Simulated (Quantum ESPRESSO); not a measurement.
## SrCu2As2: parallel and opposed starts

Does SrCu2As2 prefer parallel or opposed moments, or none?

Method: PBE; plane waves with GBRV 1.5 PBE potentials, no spin-orbit coupling, in Quantum ESPRESSO 7.5.

Report form: the programs' logs are mostly left out.

## (1) Set-up

Symmetry: I4/mmm, No. 139, tetragonal system. Conventional cell: a = 4.186 Å, b = 4.186 Å, c = 10.822 Å, α = 90.00°, β = 90.00°, γ = 90.00°. Sr has 8 As at 3.28 Å and 8 Cu at 3.42 Å nearest. Nearest to Cu lie 4 As at 2.46 Å and 4 Cu at 2.96 Å and 4 Sr at 3.42 Å. Nearest to As lie 4 Cu at 2.46 Å and 1 As at 2.81 Å and 4 Sr at 3.28 Å. Farther neighbours are not listed.

The cell comes from Materials Project 2023-11-01, a database of computed structures, and need not be the stable phase.

## (2) Start 1: ferro ++

The signs are those of the starting moments on the seeded atoms, the atoms that are given a moment.

pw.in reads:

```
&CONTROL
  calculation = 'scf'
  prefix = 'pwscf'
  outdir = './tmp'
  pseudo_dir = './pseudo'
  disk_io = 'nowf'
/
&SYSTEM
  ibrav = 0
  celldm(1) = 8
  nat = 5
  ntyp = 3
  ecutwfc = 40
  ecutrho = 280
  nbnd = 39
  occupations = 'smearing'
  smearing = 'fd'
  degauss = 0.00367493
  nspin = 2
  starting_magnetization(1) = 0
  starting_magnetization(2) = 0.0263
  starting_magnetization(3) = 0
/
&ELECTRONS
  conv_thr = 1d-08
  electron_maxstep = 150
  mixing_beta = 0.3
/
ATOMIC_SPECIES
Sr     87.6200 sr_pbe_v1.uspp.F.UPF
Cu     63.5460 cu_pbe_v1.2.uspp.F.UPF
As     74.9216 as_pbe_v1.uspp.F.UPF
CELL_PARAMETERS alat
  -0.4943455160391    0.4943455160391    1.2781470177227
   0.4943455160391   -0.4943455160391    1.2781470177227
   0.4943455160391    0.4943455160391   -1.2781470177227
ATOMIC_POSITIONS crystal
Sr      0.0000000000    0.0000000000    0.0000000000
Cu      0.2500000000    0.7500000000    0.5000000000
Cu      0.7500000000    0.2500000000    0.5000000000
As      0.6297314300    0.6297314300    0.0000000000
As      0.3702685700    0.3702685700    0.0000000000
K_POINTS automatic
10 10 10 0 0 0
```

Command:

```bash
> OMP_NUM_THREADS=1 mpirun -n 8 pw.x -nk 8 -in pw.in > pw.out
```

Run time: 93 s. Hardware: 8 MPI ranks of Intel Xeon 6975P-C (Granite Rapids), shared host; peak memory 1.4 GiB; 12 min of CPU time.

The spin moment in the atom's sphere vanishes on all atoms.

Numbers from this step:

```
smearing term TS       : 0.01757 eV
magnetization          : 0 μB
absolute magnetization : 0 μB
final state            : non-magnetic
```

Valence density in the ac plane of the conventional cell at fractional y = 0.000, with atoms of Sr and Cu and As within 0.2 Å of it. It is the smooth field of the valence electrons, not physical close to the nuclei.

Values in e/Å³, 24 rows by 14 columns, each cell a mean:
```
 1  2  2  1  0  0  0  0  0  0  0  1  2  2
 2  1  1  0  0  0  0  0  0  0  0  0  1  2
 0  0  0  0  0  0  0  0  0  0  0  0  0  0
 0  0  0  0  0  0  0  0  0  0  0  0  0  0
 0  0  0  0  0  1  4  6  3  1  0  0  0  0
 0  0  0  0  1  6 34 54 17  2  0  0  0  0
 0  0  0  0  1  4 20 31 11  2  0  0  0  0
 0  0  1  0  0  1  1  2  1  0  0  0  1  0
 2  0  1  0  0  0  0  0  0  0  0  1  0  1
 1  0  1  0  0  0  0  0  0  0  0  0  0  0
 0  0  0  0  0  0  0  0  0  0  0  0  0  0
 0  0  0  0  0  0  0  0  0  0  0  0  0  0
 0  0  0  0  0  0  0  0  0  0  0  0  0  0
 0  0  0  0  0  0  0  0  0  0  0  0  1  0
 1  0  1  0  0  0  0  0  0  0  0  1  0  1
 1  0  1  0  0  0  0  0  0  0  0  1  0  0
 0  0  0  0  0  1  4  6  3  1  0  0  0  0
 0  0  0  0  1  6 34 54 17  2  0  0  0  0
 0  0  0  0  1  4 20 31 11  2  0  0  0  0
 0  0  0  0  0  1  1  2  1  0  0  0  0  0
 0  0  0  0  0  0  0  0  0  0  0  0  0  0
 1  0  0  0  0  0  0  0  0  0  0  0  0  0
 2  2  1  0  0  0  0  0  0  0  0  1  1  2
-1  2  2  1  0  0  0  0  0  0  0  1  3  1
```
Columns run along a (4.2 Å), rows up along c (10.8 Å), edges of the conventional cell, whose origin can differ from the input's. Atoms in or near the plane, at fractional coordinates: Sr at (0.00, 0.00), Cu at (0.50, 0.25), Cu at (0.50, 0.75), As at (0.00, 0.63), As at (0.00, 0.37).

## (3) Start 2: antiferro +−

pw.in, as its differences from that of step 2:

```diff
@@ -11,3 +11,3 @@
   nat = 5
-  ntyp = 3
+  ntyp = 4
   ecutwfc = 40
@@ -21,3 +21,4 @@
   starting_magnetization(2) = 0.0263
-  starting_magnetization(3) = 0
+  starting_magnetization(3) = -0.0263
+  starting_magnetization(4) = 0
 /
@@ -30,3 +31,4 @@
 Sr     87.6200 sr_pbe_v1.uspp.F.UPF
-Cu     63.5460 cu_pbe_v1.2.uspp.F.UPF
+Cu1    63.5460 cu_pbe_v1.2.uspp.F.UPF
+Cu2    63.5460 cu_pbe_v1.2.uspp.F.UPF
 As     74.9216 as_pbe_v1.uspp.F.UPF
@@ -38,4 +40,4 @@
 Sr      0.0000000000    0.0000000000    0.0000000000
-Cu      0.2500000000    0.7500000000    0.5000000000
-Cu      0.7500000000    0.2500000000    0.5000000000
+Cu1     0.2500000000    0.7500000000    0.5000000000
+Cu2     0.7500000000    0.2500000000    0.5000000000
 As      0.6297314300    0.6297314300    0.0000000000
```

The job ended after 97 s (8 MPI ranks; peak memory 1.4 GiB).

The spin moment in the atom's sphere vanishes on all atoms.

Numbers from this step:

```
smearing term TS       : 0.01757 eV
magnetization          : 0 μB
absolute magnetization : 0 μB
final state            : non-magnetic
```

Valence density in the ac plane of the conventional cell at fractional y = 0.000, with atoms of Sr and Cu and As within 0.2 Å of it. It is the smooth field of the valence electrons, not physical close to the nuclei.

Values in e/Å³, 24 rows by 14 columns, each cell a mean:
```
 1  2  2  1  0  0  0  0  0  0  0  1  2  2
 2  1  1  0  0  0  0  0  0  0  0  0  1  2
 0  0  0  0  0  0  0  0  0  0  0  0  0  0
 0  0  0  0  0  0  0  0  0  0  0  0  0  0
 0  0  0  0  0  1  4  6  3  1  0  0  0  0
 0  0  0  0  1  6 34 54 17  2  0  0  0  0
 0  0  0  0  1  4 20 31 11  2  0  0  0  0
 0  0  1  0  0  1  1  2  1  0  0  0  1  0
 2  0  1  0  0  0  0  0  0  0  0  1  0  1
 1  0  1  0  0  0  0  0  0  0  0  0  0  0
 0  0  0  0  0  0  0  0  0  0  0  0  0  0
 0  0  0  0  0  0  0  0  0  0  0  0  0  0
 0  0  0  0  0  0  0  0  0  0  0  0  0  0
 0  0  0  0  0  0  0  0  0  0  0  0  1  0
 1  0  1  0  0  0  0  0  0  0  0  1  0  1
 1  0  1  0  0  0  0  0  0  0  0  1  0  0
 0  0  0  0  0  1  4  6  3  1  0  0  0  0
 0  0  0  0  1  6 34 54 17  2  0  0  0  0
 0  0  0  0  1  4 20 31 11  2  0  0  0  0
 0  0  0  0  0  1  1  2  1  0  0  0  0  0
 0  0  0  0  0  0  0  0  0  0  0  0  0  0
 1  0  0  0  0  0  0  0  0  0  0  0  0  0
 2  2  1  0  0  0  0  0  0  0  0  1  1  2
-1  2  2  1  0  0  0  0  0  0  0  1  3  1
```
Columns run along a (4.2 Å), rows up along c (10.8 Å), edges of the conventional cell, whose origin can differ from the input's. Atoms in or near the plane, at fractional coordinates: Sr at (0.00, 0.00), Cu at (0.50, 0.25), Cu at (0.50, 0.75), As at (0.00, 0.63), As at (0.00, 0.37).

## (4) Start 3: antiferro q=(0,0,1/2) +−−+

The cell is doubled to 10 atoms to hold this order. The wavevector q is in fractions of the reciprocal vectors of the crystal's primitive cell, as the cells of these inputs are built from it; moments change sign between cells as cos(2π q·R).

pw.in reads:

```
&CONTROL
  calculation = 'scf'
  prefix = 'pwscf'
  outdir = './tmp'
  pseudo_dir = './pseudo'
  disk_io = 'nowf'
/
&SYSTEM
  ibrav = 0
  celldm(1) = 8
  nat = 10
  ntyp = 4
  ecutwfc = 40
  ecutrho = 280
  nbnd = 73
  occupations = 'smearing'
  smearing = 'fd'
  degauss = 0.00367493
  nspin = 2
  starting_magnetization(1) = 0
  starting_magnetization(2) = 0.0263
  starting_magnetization(3) = -0.0263
  starting_magnetization(4) = 0
/
&ELECTRONS
  conv_thr = 2d-08
  electron_maxstep = 150
  mixing_beta = 0.3
/
ATOMIC_SPECIES
Sr     87.6200 sr_pbe_v1.uspp.F.UPF
Cu1    63.5460 cu_pbe_v1.2.uspp.F.UPF
Cu2    63.5460 cu_pbe_v1.2.uspp.F.UPF
As     74.9216 as_pbe_v1.uspp.F.UPF
CELL_PARAMETERS alat
  -0.4943455160391    0.4943455160391    1.2781470177227
   0.4943455160391   -0.4943455160391    1.2781470177227
   0.9886910320783    0.9886910320783   -2.5562940354455
ATOMIC_POSITIONS crystal
Sr      0.0000000000    0.0000000000    0.0000000000
Sr      0.0000000000    0.0000000000    0.5000000000
Cu1     0.2500000000    0.7500000000    0.2500000000
Cu2     0.2500000000    0.7500000000    0.7500000000
Cu2     0.7500000000    0.2500000000    0.2500000000
Cu1     0.7500000000    0.2500000000    0.7500000000
As      0.6297314300    0.6297314300    0.0000000000
As      0.6297314300    0.6297314300    0.5000000000
As      0.3702685700    0.3702685700    0.0000000000
As      0.3702685700    0.3702685700    0.5000000000
K_POINTS automatic
10 10 5 0 0 0
```

Run time: 7 min. Hardware: 8 MPI ranks; peak memory 3.2 GiB; 56 min of CPU time.

The spin moment in the atom's sphere vanishes on all atoms.

This step gave:

| Item | Value |
| --- | --- |
| smearing term TS | 0.03515 eV |
| magnetization | 0 μB |
| absolute magnetization | 0 μB |
| final state | non-magnetic |

## (5) Start 4: antiferro q=(0,1/2,0) +−+−

The cell is doubled to 10 atoms to hold this order.

pw.in reads:

```
&CONTROL
  calculation = 'scf'
  prefix = 'pwscf'
  outdir = './tmp'
  pseudo_dir = './pseudo'
  disk_io = 'nowf'
/
&SYSTEM
  ibrav = 0
  celldm(1) = 8
  nat = 10
  ntyp = 4
  ecutwfc = 40
  ecutrho = 280
  nbnd = 73
  occupations = 'smearing'
  smearing = 'fd'
  degauss = 0.00367493
  nspin = 2
  starting_magnetization(1) = 0
  starting_magnetization(2) = 0.0263
  starting_magnetization(3) = -0.0263
  starting_magnetization(4) = 0
/
&ELECTRONS
  conv_thr = 2d-08
  electron_maxstep = 150
  mixing_beta = 0.3
/
ATOMIC_SPECIES
Sr     87.6200 sr_pbe_v1.uspp.F.UPF
Cu1    63.5460 cu_pbe_v1.2.uspp.F.UPF
Cu2    63.5460 cu_pbe_v1.2.uspp.F.UPF
As     74.9216 as_pbe_v1.uspp.F.UPF
CELL_PARAMETERS alat
  -0.4943455160391    0.4943455160391    1.2781470177227
   0.9886910320783   -0.9886910320783    2.5562940354455
   0.4943455160391    0.4943455160391   -1.2781470177227
ATOMIC_POSITIONS crystal
Sr      0.0000000000    0.0000000000    0.0000000000
Sr      0.0000000000    0.5000000000    0.0000000000
Cu1     0.2500000000    0.3750000000    0.5000000000
Cu2     0.2500000000    0.8750000000    0.5000000000
Cu1     0.7500000000    0.1250000000    0.5000000000
Cu2     0.7500000000    0.6250000000    0.5000000000
As      0.6297314300    0.3148657150    0.0000000000
As      0.6297314300    0.8148657150    0.0000000000
As      0.3702685700    0.1851342850    0.0000000000
As      0.3702685700    0.6851342850    0.0000000000
K_POINTS automatic
10 5 10 0 0 0
```

Run time: 10 min. Hardware: 8 MPI ranks; peak memory 3.3 GiB; 81 min of CPU time.

Read from the output:

```
smearing term TS       : 0.03515 eV
magnetization          : 0 μB
absolute magnetization : 0 μB
final state            : non-magnetic
largest moment         : 0 μB
```

## (6) Run 5 (antiferro q=(0,0,1/2) +−+−)

This order needs a doubled cell of 10 atoms.

pw.in reads:

```
&CONTROL
  calculation = 'scf'
  prefix = 'pwscf'
  outdir = './tmp'
  pseudo_dir = './pseudo'
  disk_io = 'nowf'
/
&SYSTEM
  ibrav = 0
  celldm(1) = 8
  nat = 10
  ntyp = 4
  ecutwfc = 40
  ecutrho = 280
  nbnd = 73
  occupations = 'smearing'
  smearing = 'fd'
  degauss = 0.00367493
  nspin = 2
  starting_magnetization(1) = 0
  starting_magnetization(2) = 0.0263
  starting_magnetization(3) = -0.0263
  starting_magnetization(4) = 0
/
&ELECTRONS
  conv_thr = 2d-08
  electron_maxstep = 150
  mixing_beta = 0.3
/
ATOMIC_SPECIES
Sr     87.6200 sr_pbe_v1.uspp.F.UPF
Cu1    63.5460 cu_pbe_v1.2.uspp.F.UPF
Cu2    63.5460 cu_pbe_v1.2.uspp.F.UPF
As     74.9216 as_pbe_v1.uspp.F.UPF
CELL_PARAMETERS alat
  -0.4943455160391    0.4943455160391    1.2781470177227
   0.4943455160391   -0.4943455160391    1.2781470177227
   0.9886910320783    0.9886910320783   -2.5562940354455
ATOMIC_POSITIONS crystal
Sr      0.0000000000    0.0000000000    0.0000000000
Sr      0.0000000000    0.0000000000    0.5000000000
Cu1     0.2500000000    0.7500000000    0.2500000000
Cu2     0.2500000000    0.7500000000    0.7500000000
Cu1     0.7500000000    0.2500000000    0.2500000000
Cu2     0.7500000000    0.2500000000    0.7500000000
As      0.6297314300    0.6297314300    0.0000000000
As      0.6297314300    0.6297314300    0.5000000000
As      0.3702685700    0.3702685700    0.0000000000
As      0.3702685700    0.3702685700    0.5000000000
K_POINTS automatic
10 10 5 0 0 0
```

Elapsed: 6 min, on 8 MPI ranks; peak memory 3 GiB.

This step gave:

* smearing term TS: 0.03515 eV
* magnetization: 0 μB
* absolute magnetization: 0 μB
* final state: non-magnetic
* largest moment: 0 μB

## (7) Run 6, typed as no spin polarisation

pw.in reads:

```
&CONTROL
  calculation = 'scf'
  prefix = 'pwscf'
  outdir = './tmp'
  pseudo_dir = './pseudo'
  disk_io = 'nowf'
/
&SYSTEM
  ibrav = 0
  celldm(1) = 8
  nat = 5
  ntyp = 3
  ecutwfc = 40
  ecutrho = 280
  nbnd = 39
  occupations = 'smearing'
  smearing = 'fd'
  degauss = 0.00367493
/
&ELECTRONS
  conv_thr = 1d-08
  electron_maxstep = 150
  mixing_beta = 0.3
/
ATOMIC_SPECIES
Sr     87.6200 sr_pbe_v1.uspp.F.UPF
Cu     63.5460 cu_pbe_v1.2.uspp.F.UPF
As     74.9216 as_pbe_v1.uspp.F.UPF
CELL_PARAMETERS alat
  -0.4943455160391    0.4943455160391    1.2781470177227
   0.4943455160391   -0.4943455160391    1.2781470177227
   0.4943455160391    0.4943455160391   -1.2781470177227
ATOMIC_POSITIONS crystal
Sr      0.0000000000    0.0000000000    0.0000000000
Cu      0.2500000000    0.7500000000    0.5000000000
Cu      0.7500000000    0.2500000000    0.5000000000
As      0.6297314300    0.6297314300    0.0000000000
As      0.3702685700    0.3702685700    0.0000000000
K_POINTS automatic
10 10 10 0 0 0
```

Run time: 36 s. Hardware: 8 MPI ranks; peak memory 1.1 GiB.

Numbers from this step:

| Property | Result |
| --- | --- |
| smearing term TS | 0.01757 eV |
| final state | non-magnetic (no spin polarisation) |

## (8) The states side by side

An order is kept where moments of 0.15 μB or more survive with the typed signs; meshes match where a doubled cell samples the same k points as the first cell.

Orders:

| start | final state | typed order kept | energy over the lowest (meV a seeded atom) | largest site moment (μB) | net moment (μB a cell of the first run) | mesh matched | CPU time (s) |
| --- | --- | --- | --- | --- | --- | --- | --- |
| ferro ++ | non-magnetic | no | 0.06798 | 0 | 0 | yes | 742.1 |
| antiferro +- | non-magnetic | no | 0.06801 | 0 | 0 | yes | 775.7 |
| antiferro q=(0,0,1/2) +--+ | non-magnetic | no | 0.06798 | 0 | 0 | yes | 3372 |
| antiferro q=(0,1/2,0) +-+- | non-magnetic | no | 0.06797 | 0 | 0 | yes | 4887 |
| antiferro q=(0,0,1/2) +-+- | non-magnetic | no | 0.06801 | 0 | 0 | yes | 2868 |
| no spin polarisation | non-magnetic | - | 0 | 0 | 0 | yes | 288.2 |

## (9) Results

- lowest state found: non-magnetic (from ferro ++, antiferro +-, antiferro q=(0,0,1/2) +--+, antiferro q=(0,1/2,0) +-+-, antiferro q=(0,0,1/2) +-+- and no spin polarisation)
- largest site moment: 0 μB

In words: The lowest state carries no moment, and no start kept one. This is the lowest of 6 collinear or spinless starts, no proof of the ground state.

[Logs and program files are shortened in this print: banners, set-up blocks, solver, clock and traceback lines can be left out without a mark of their own.]

[Logs are printed without paths, hosts, clocks, repeated set-up lines and the standing remarks that a program may print on its own settings, such as how far it seeks lower states.]

[Hosts, paths, dates, database ids (printed as entryN), source tags and the programs' standing remarks are cut or masked in the printed files.]

[Where a cell is said to come from a database of computed structures, the database is the Materials Project.]
